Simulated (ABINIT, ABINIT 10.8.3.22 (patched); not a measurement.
# How the form of the self-energy moves the gap of AlAs (F-43m)

Aim: compare treatments of exchange, screening and correlation for the gap of AlAs (F-43m).

Method: LDA and many-body steps on it, plane waves, in ABINIT 10.8.3.22 (patched build).

**The experiments to reproduce.**

- Gap 3.018 eV: lowest direct gap at Gamma; earlier measurement quoted from literature, technique not stated; 300 K; bulk crystal (pure AlAs, literature value used as model input) (quoted in “Simultaneous Measurement of Mid-Infrared Refractive Indices in Thin-Film Heterostructures: Methodology and Results for GaAs/AlGaAs”, 2023, arxiv:2301.08293).

Most raw output is cut from this account.

## 1. Starting point

The structure is cubic, space group F-43m (No. 216). Conventional cell: a = 5.661 Å, b = 5.661 Å, c = 5.661 Å, α = 90.00°, β = 90.00°, γ = 90.00°. Nearest to Al lie 4 As at 2.45 Å. Nearest to As lie 4 Al at 2.45 Å. Farther neighbours are not listed.

Structure file:

```cif
data_structure
_symmetry_space_group_name_H-M 'P 1'
_symmetry_Int_Tables_number 1
_cell_length_a 4.0028
_cell_length_b 4.0028
_cell_length_c 4.0028
_cell_angle_alpha 60.000
_cell_angle_beta 60.000
_cell_angle_gamma 60.000
_cell_volume 45.35
loop_
_atom_site_label
_atom_site_type_symbol
_atom_site_fract_x
_atom_site_fract_y
_atom_site_fract_z
_atom_site_occupancy
Al1 Al 0.00000 0.00000 0.00000 1
As2 As 0.25000 0.25000 0.25000 1
```

The cell and positions come from the Crystallography Open Database and are kept as given unless a step says otherwise.

## 2. Empty states on the mesh, 4×4×4 mesh, 47 bands

This step: ABINIT 10.8.3.22 (patched build); DFT, LDA, plane waves, norm-conserving pseudopotentials.

The sums over transitions need many empty states on a uniform mesh; this step solves for them.

Input file run.abi:

```
acell 3*1.0 Angstrom
rprim 
  0.000000000000 2.830400000000 2.830400000000
  2.830400000000 0.000000000000 2.830400000000
  2.830400000000 2.830400000000 -0.000000000000
ntypat 2
znucl 13 33
natom 2
typat 1 2
xred 
  0.000000000000 0.000000000000 0.000000000000
  0.250000000000 0.250000000000 0.250000000000
pp_dirpath "pseudos"
pseudos "Al.upf, As.upf"
ecut 34
ngkpt 4 4 4
nshiftk 1
shiftk 0 0 0
kptopt 1
chksymbreak 0
iscf -2
irdden 1
istwfk *1
nband 47
nbdbuf 4
tolwfr 1e-09
nstep 60
prtvol 0
indata_prefix "in"
outdata_prefix "out"
tmpdata_prefix "tmp"
```

Launch:

```sh
abinit run.abi > log
```

Run time: 39 s. Hardware: 1 MPI rank of Arm Neoverse N1, shared host; peak memory 0.07 GiB.

Numbers from this step:

```
gap                                                           : 1.351 eV
k of the valence top                                          : 0, 0, 0
k of the conduction bottom                                    : 0.5, 0.5, 0
least direct gap                                              : 1.835 eV
k points computed                                             : 8
lowest point of the top converged band, above the valence top : 38.87 eV
```

On this mesh the gap is 1.351 eV.

The density comes from a self-consistent run that is not shown.

## 3. Screening, 4×4×4 mesh, 43 bands, screening to 122.5 eV

The RPA dielectric matrix is built and inverted for each q.

This step: RPA screening on LDA, plane waves, norm-conserving pseudopotentials.

Changes to run.abi since step 2:

```diff
@@ -20,10 +20,11 @@
 chksymbreak 0
-iscf -2
-irdden 1
 istwfk *1
-nband 47
-nbdbuf 4
-tolwfr 1e-09
-nstep 60
-prtvol 0
+occopt 1
+irdwfk 1
+optdriver 3
+nband 43
+ecuteps 4.5
+inclvkb 2
+awtr 1
+symchi 1
 indata_prefix "in"
```

Launch:

```sh
abinit run.abi > log
```

Elapsed: 34 s, on 1 MPI rank; peak memory 0.19 GiB.

Numbers from this step:

```yaml
eps_infinity_with_local_fields_on_this_mesh_along_the_program_s_q_direction: 15.63
the_same_without_local_fields: 17.54
plasma_frequency: 23.39 eV
plane_waves_in_the_screening_matrix: 137
```

Local fields lower ε∞ by 11 %. On a Γ-centred mesh this coarse the value itself is usually too large, while a short band sum pulls it down.

## 4. G0W0, Godby-Needs plasmon pole

The self-energy is evaluated for the states that the input lists, and the levels follow from it, in one-shot runs by the linearised quasiparticle equation.

This step: G0W0 on LDA, plane waves, norm-conserving pseudopotentials.

Changes to run.abi since step 3:

```diff
@@ -23,8 +23,17 @@
 irdwfk 1
-optdriver 3
+optdriver 4
 nband 43
+gwcalctyp 0
+ecutsigx 34
+symsigma 1
+nkptgw 2
+kptgw 
+  0.0000000000 0.0000000000 0.0000000000
+  0.5000000000 0.5000000000 0.0000000000
+bdgw 
+  7 13
+  8 11
 ecuteps 4.5
-inclvkb 2
-awtr 1
-symchi 1
+irdscr 1
+ppmodel 1
 indata_prefix "in"
```

Launch:

```sh
abinit run.abi > log
```

Elapsed: 13 s, on 1 MPI rank; peak memory 0.19 GiB.

Numbers from this step:

- G0W0 gap on the points computed: 2.217 eV
- starting gap on the mesh: 1.351 eV
- k of the valence top: 0, 0, 0
- k of the conduction bottom: 0.5, 0.5, 0
- Z at the valence top: 0.784
- Z at the conduction bottom: 0.801
- least direct G0W0 gap on the computed points: 2.885 eV

The gap on the mesh goes from 1.35 eV to 2.22 eV, a correction of +0.87 eV.

## 5. G0W0, Hybertsen-Louie plasmon pole

Changes to run.abi since step 4:

```diff
@@ -37,3 +37,3 @@
 irdscr 1
-ppmodel 1
+ppmodel 2
 indata_prefix "in"
```

Launch:

```sh
abinit run.abi > log
```

Elapsed: 14 s, on 1 MPI rank; peak memory 0.19 GiB.

Numbers from this step:

| Property | Result |
| --- | --- |
| G0W0 gap on the points computed | 2.170 eV |
| starting gap on the mesh | 1.351 eV |
| k of the valence top | 0, 0, 0 |
| k of the conduction bottom | 0.5, 0.5, 0 |
| Z at the valence top | 0.841 |
| Z at the conduction bottom | 0.849 |
| least direct G0W0 gap on the computed points | 2.795 eV |

Against G0W0 in ABINIT (4×4×4 mesh, 43 bands, screening to 122.5 eV, Godby-Needs plasmon pole), the gap moves by −0.047 eV.

## 6. G0W0, von der Linden-Horsch plasmon pole

Changes to run.abi since step 5:

```diff
@@ -37,3 +37,3 @@
 irdscr 1
-ppmodel 2
+ppmodel 3
 indata_prefix "in"
```

Launch:

```sh
abinit run.abi > log
```

It took 7.7 s on 1 MPI rank; peak memory 0.19 GiB.

Numbers from this step:

- G0W0 gap on the points computed: 2.176 eV
- starting gap on the mesh: 1.351 eV
- k of the valence top: 0, 0, 0
- k of the conduction bottom: 0.5, 0.5, 0
- least direct G0W0 gap on the computed points: 2.933 eV

Against G0W0 in ABINIT (4×4×4 mesh, 43 bands, screening to 122.5 eV, Godby-Needs plasmon pole), the gap moves by −0.041 eV.

## 7. G0W0, Engel-Farid plasmon pole

Changes to run.abi since step 6:

```diff
@@ -37,3 +37,3 @@
 irdscr 1
-ppmodel 3
+ppmodel 4
 indata_prefix "in"
```

Launch:

```sh
abinit run.abi > log
```

It took 7.6 s on 1 MPI rank; peak memory 0.19 GiB.

Numbers from this step:

```
G0W0 gap on the points computed              : 2.226 eV
starting gap on the mesh                     : 1.351 eV
k of the valence top                         : 0, 0, 0
k of the conduction bottom                   : 0.5, 0.5, 0
least direct G0W0 gap on the computed points : 2.847 eV
```

Against G0W0 in ABINIT (4×4×4 mesh, 43 bands, screening to 122.5 eV, Godby-Needs plasmon pole), the gap moves by +0.009 eV.

## 8. One-shot SEX

This step: one-shot SEX on LDA, plane waves, norm-conserving pseudopotentials.

Changes to run.abi since step 7:

```diff
@@ -25,3 +25,3 @@
 nband 43
-gwcalctyp 0
+gwcalctyp 6
 ecutsigx 34
@@ -37,3 +37,2 @@
 irdscr 1
-ppmodel 4
 indata_prefix "in"
```

Launch:

```sh
abinit run.abi > log
```

Elapsed: 4.9 s, on 1 MPI rank; peak memory 0.18 GiB.

This step gave:

- quasiparticle gap on the points computed: 0.8140 eV
- starting gap on the mesh: 1.351 eV
- k of the valence top: 0, 0, 0
- k of the conduction bottom: 0.5, 0.5, 0
- least direct quasiparticle gap on the computed points: 2.578 eV

Against G0W0 in ABINIT (4×4×4 mesh, 43 bands, screening to 122.5 eV, Godby-Needs plasmon pole), the gap moves by −1.403 eV.

## 9. One-shot COHSEX

This step: one-shot COHSEX on LDA, plane waves, norm-conserving pseudopotentials.

Changes to run.abi since step 8:

```diff
@@ -25,3 +25,3 @@
 nband 43
-gwcalctyp 6
+gwcalctyp 7
 ecutsigx 34
```

Launch:

```sh
abinit run.abi > log
```

The job ended after 5 s (1 MPI rank; peak memory 0.18 GiB).

Numbers from this step:

```
quasiparticle gap on the points computed              : 2.799 eV
starting gap on the mesh                              : 1.351 eV
k of the valence top                                  : 0, 0, 0
k of the conduction bottom                            : 0.5, 0.5, 0
least direct quasiparticle gap on the computed points : 3.269 eV
```

Against G0W0 in ABINIT (4×4×4 mesh, 43 bands, screening to 122.5 eV, Godby-Needs plasmon pole), the gap moves by +0.582 eV.

## 10. One-shot Hartree-Fock

This step: one-shot Hartree-Fock on LDA, plane waves, norm-conserving pseudopotentials.

Changes to run.abi since step 9:

```diff
@@ -24,4 +24,4 @@
 optdriver 4
-nband 43
-gwcalctyp 7
+nband 13
+gwcalctyp 5
 ecutsigx 34
@@ -35,4 +35,4 @@
   8 11
-ecuteps 4.5
-irdscr 1
+ixc_sigma 40
+fftgw 31
 indata_prefix "in"
```

Launch:

```sh
abinit run.abi > log
```

Run time: 4.5 s. Hardware: 1 MPI rank; peak memory 0.17 GiB.

This step gave:

```yaml
quasiparticle_gap_on_the_points_computed: 7.855 eV
starting_gap_on_the_mesh: 1.351 eV
k_of_the_valence_top: 0, 0, 0
k_of_the_conduction_bottom: 0.5, 0.5, 0
least_direct_quasiparticle_gap_on_the_computed_points: 8.568 eV
```

Against G0W0 in ABINIT (4×4×4 mesh, 43 bands, screening to 122.5 eV, Godby-Needs plasmon pole), the gap moves by +5.638 eV.

## 11. Screening, 4×4×4 mesh, 43 bands, screening to 122.5 eV

This step: RPA screening on LDA, plane waves, norm-conserving pseudopotentials.

Changes to run.abi since step 10:

```diff
@@ -23,16 +23,14 @@
 irdwfk 1
-optdriver 4
-nband 13
-gwcalctyp 5
-ecutsigx 34
-symsigma 1
-nkptgw 2
-kptgw 
-  0.0000000000 0.0000000000 0.0000000000
-  0.5000000000 0.5000000000 0.0000000000
-bdgw 
-  7 13
-  8 11
-ixc_sigma 40
-fftgw 31
+optdriver 3
+nband 43
+ecuteps 4.5
+inclvkb 2
+awtr 1
+symchi 1
+gwcalctyp 2
+nfreqre 16
+freqremax 40 eV
+nfreqim 8
+spmeth 1
+nomegasf 120
 indata_prefix "in"
```

Launch:

```sh
abinit run.abi > log
```

Elapsed: 48 s, on 1 MPI rank; peak memory 0.23 GiB.

This step gave:

| Property | Result |
| --- | --- |
| ε∞ with local fields, on this mesh, along the program's q direction | 15.83 |
| the same without local fields | 17.76 |
| plasma frequency | 23.39 eV |
| plane waves in the screening matrix | 137 |

## 12. G0W0, contour deformation

This step: G0W0 on LDA, plane waves, norm-conserving pseudopotentials.

Changes to run.abi since step 11:

```diff
@@ -23,14 +23,16 @@
 irdwfk 1
-optdriver 3
+optdriver 4
 nband 43
+gwcalctyp 2
+ecutsigx 34
+symsigma 1
+nkptgw 2
+kptgw 
+  0.0000000000 0.0000000000 0.0000000000
+  0.5000000000 0.5000000000 0.0000000000
+bdgw 
+  7 13
+  8 11
 ecuteps 4.5
-inclvkb 2
-awtr 1
-symchi 1
-gwcalctyp 2
-nfreqre 16
-freqremax 40 eV
-nfreqim 8
-spmeth 1
-nomegasf 120
+irdscr 1
 indata_prefix "in"
```

Launch:

```sh
abinit run.abi > log
```

It took 9.9 s on 1 MPI rank; peak memory 0.24 GiB.

Numbers from this step:

```
G0W0 gap on the points computed              : 2.24 eV
starting gap on the mesh                     : 1.351 eV
k of the valence top                         : 0, 0, 0
k of the conduction bottom                   : 0.5, 0.5, 0
least direct G0W0 gap on the computed points : 2.876 eV
```

Against G0W0 in ABINIT (4×4×4 mesh, 43 bands, screening to 122.5 eV, Godby-Needs plasmon pole), the gap moves by +0.023 eV.

## 13. Screening, 4×4×4 mesh, 43 bands, screening to 122.5 eV

This step: RPA screening on LDA, plane waves, norm-conserving pseudopotentials.

Changes to run.abi since step 12:

```diff
@@ -23,16 +23,11 @@
 irdwfk 1
-optdriver 4
+optdriver 3
 nband 43
-gwcalctyp 2
-ecutsigx 34
-symsigma 1
-nkptgw 2
-kptgw 
-  0.0000000000 0.0000000000 0.0000000000
-  0.5000000000 0.5000000000 0.0000000000
-bdgw 
-  7 13
-  8 11
 ecuteps 4.5
-irdscr 1
+inclvkb 2
+awtr 1
+symchi 1
+gwcalctyp 1
+nfreqre 0
+nfreqim 16
 indata_prefix "in"
```

Launch:

```sh
abinit run.abi > log
```

Elapsed: 72 s, on 1 MPI rank; peak memory 0.19 GiB.

This step gave:

| Quantity | Value |
| --- | --- |
| ε∞ with local fields, on this mesh, along the program's q direction | 15.63 |
| the same without local fields | 17.54 |
| plasma frequency | 23.39 eV |
| plane waves in the screening matrix | 137 |

## 14. G0W0, analytic continuation

This step: G0W0 on LDA, plane waves, norm-conserving pseudopotentials.

Changes to run.abi since step 13:

```diff
@@ -23,11 +23,18 @@
 irdwfk 1
-optdriver 3
+optdriver 4
 nband 43
+gwcalctyp 1
+ecutsigx 34
+symsigma 1
+nkptgw 2
+kptgw 
+  0.0000000000 0.0000000000 0.0000000000
+  0.5000000000 0.5000000000 0.0000000000
+bdgw 
+  7 13
+  8 11
 ecuteps 4.5
-inclvkb 2
-awtr 1
-symchi 1
-gwcalctyp 1
-nfreqre 0
-nfreqim 16
+irdscr 1
+nomegasi 12
+omegasimax 25 eV
 indata_prefix "in"
```

Launch:

```sh
abinit run.abi > log
```

Run time: 13 s. Hardware: 1 MPI rank; peak memory 0.23 GiB.

Numbers from this step:

```
G0W0 gap on the points computed              : 2.076 eV
starting gap on the mesh                     : 1.351 eV
k of the valence top                         : 0, 0, 0
k of the conduction bottom                   : 0.5, 0.5, 0
least direct G0W0 gap on the computed points : 2.772 eV
```

Against G0W0 in ABINIT (4×4×4 mesh, 43 bands, screening to 122.5 eV, Godby-Needs plasmon pole), the gap moves by −0.141 eV.

## 15. The runs together

Times are wall times on 1 MPI rank of Arm Neoverse N1, shared host, good to a factor of about two. A run's time includes the screening step that it read.

```csv
run,mesh,bands,screening cutoff (eV),DFT gap (eV),gap on the mesh (eV),direct (eV),ε∞ used,time
"G0W0, Godby-Needs plasmon pole",4×4×4,43,122.5,1.351,2.217,2.885,15.63,47 s
"G0W0, Hybertsen-Louie plasmon pole",4×4×4,43,122.5,1.351,2.170,2.795,15.63,48 s
"G0W0, von der Linden-Horsch plasmon pole",4×4×4,43,122.5,1.351,2.176,2.933,15.63,42 s
"G0W0, Engel-Farid plasmon pole",4×4×4,43,122.5,1.351,2.226,2.847,15.63,42 s
one-shot SEX,4×4×4,43,122.5,1.351,0.814,2.578,15.63,39 s
one-shot COHSEX,4×4×4,43,122.5,1.351,2.799,3.269,15.63,39 s
one-shot Hartree-Fock,4×4×4,-,-,1.351,7.855,8.568,-,4.5 s
"G0W0, contour deformation",4×4×4,43,122.5,1.351,2.240,2.876,15.83,58 s
"G0W0, analytic continuation",4×4×4,43,122.5,1.351,2.076,2.772,15.63,85 s
```

## 16. What came out

| Item | Value |
| --- | --- |
| G0W0, Godby-Needs plasmon pole | 2.217 eV |
| G0W0, Hybertsen-Louie plasmon pole | 2.170 eV |
| G0W0, von der Linden-Horsch plasmon pole | 2.176 eV |
| G0W0, Engel-Farid plasmon pole | 2.226 eV |
| one-shot SEX | 0.814 eV |
| one-shot COHSEX | 2.799 eV |
| one-shot Hartree-Fock | 7.855 eV |
| G0W0, contour deformation | 2.240 eV |
| G0W0, analytic continuation | 2.076 eV |
| known limits | not at the basis limit; exchange with frozen shells missing; no spin-orbit coupling; coarse k mesh |

G0W0, Hybertsen-Louie plasmon pole: −0.047 eV against G0W0, Godby-Needs plasmon pole. G0W0, von der Linden-Horsch plasmon pole: −0.041 eV against G0W0, Godby-Needs plasmon pole. G0W0, Engel-Farid plasmon pole: +0.009 eV against G0W0, Godby-Needs plasmon pole. One-shot SEX: −1.403 eV against G0W0, Godby-Needs plasmon pole. One-shot COHSEX: +0.582 eV against G0W0, Godby-Needs plasmon pole. One-shot Hartree-Fock: +5.638 eV against G0W0, Godby-Needs plasmon pole. G0W0, contour deformation: +0.023 eV against G0W0, Godby-Needs plasmon pole. G0W0, analytic continuation: −0.141 eV against G0W0, Godby-Needs plasmon pole. Bare exchange alone opens the gap to 7.85 eV; against G0W0, correlation takes back 5.64 eV. Static COHSEX lies above G0W0: it lacks the factor Z and overstates the Coulomb hole of the filled states. Against experiment, by G0W0, Godby-Needs plasmon pole: the direct gap of 2.89 eV lies −0.13 eV from the measured 3.018 eV (direct, 300 K, quoted 2023). An exciton line or allowed optical edge lies below the quasiparticle gap by the binding energy; a forbidden edge can push the onset above it. These are gaps on the mesh, at modest bands and cutoff. The calculation has static nuclei and no excitons; a measured gap holds zero-point and thermal motion, which mostly lowers it. Bands and cutoff are finite, so the gap is not at the basis limit. The miss can reach some tenths of an eV and take either sign; the mesh is an error of its own. In the G0W0 runs levels were corrected at 2 k points alone, so a gap called «on the mesh» is the least over those, and an edge elsewhere would be missed. The 4×4×4 mesh is coarse for this cell, which bears on the long-range parts of exchange and screening. The norm-conserving file of at least one element keeps a d shell over frozen s and p shells of the same row. Exchange with those shells is missing from the self-energy, an error of 0.3 to 0.9 eV in cases checked, whose sign depends on which edge lies on those atoms. The many-body steps are scalar-relativistic: spin-orbit coupling is not in them.

[Paths, hosts, dates, memory and timing lines, banners, echoed tables and standing remarks are left out of the program output.]

[Logs are printed without paths, hosts, clocks, repeated set-up lines and the standing remarks that a program may print on its own settings, such as how far it seeks lower states.]

[Runs of the session that timed out or met a known fault of the program may be left out.]

[Hosts, paths, dates, database ids (printed as entryN), source tags and the programs' standing remarks are cut or masked in the printed files.]

[G0W0 gaps are taken among the corrected bands and points alone; a level outside them can change the order at an edge.]

[Where the unnamed code stands beside ABINIT at settings called matched, ABINIT's density can come from a denser mesh and the files from another edition; pairs whose starting gaps differed by over 0.03 eV were left out, so agreement reads better than it is.]
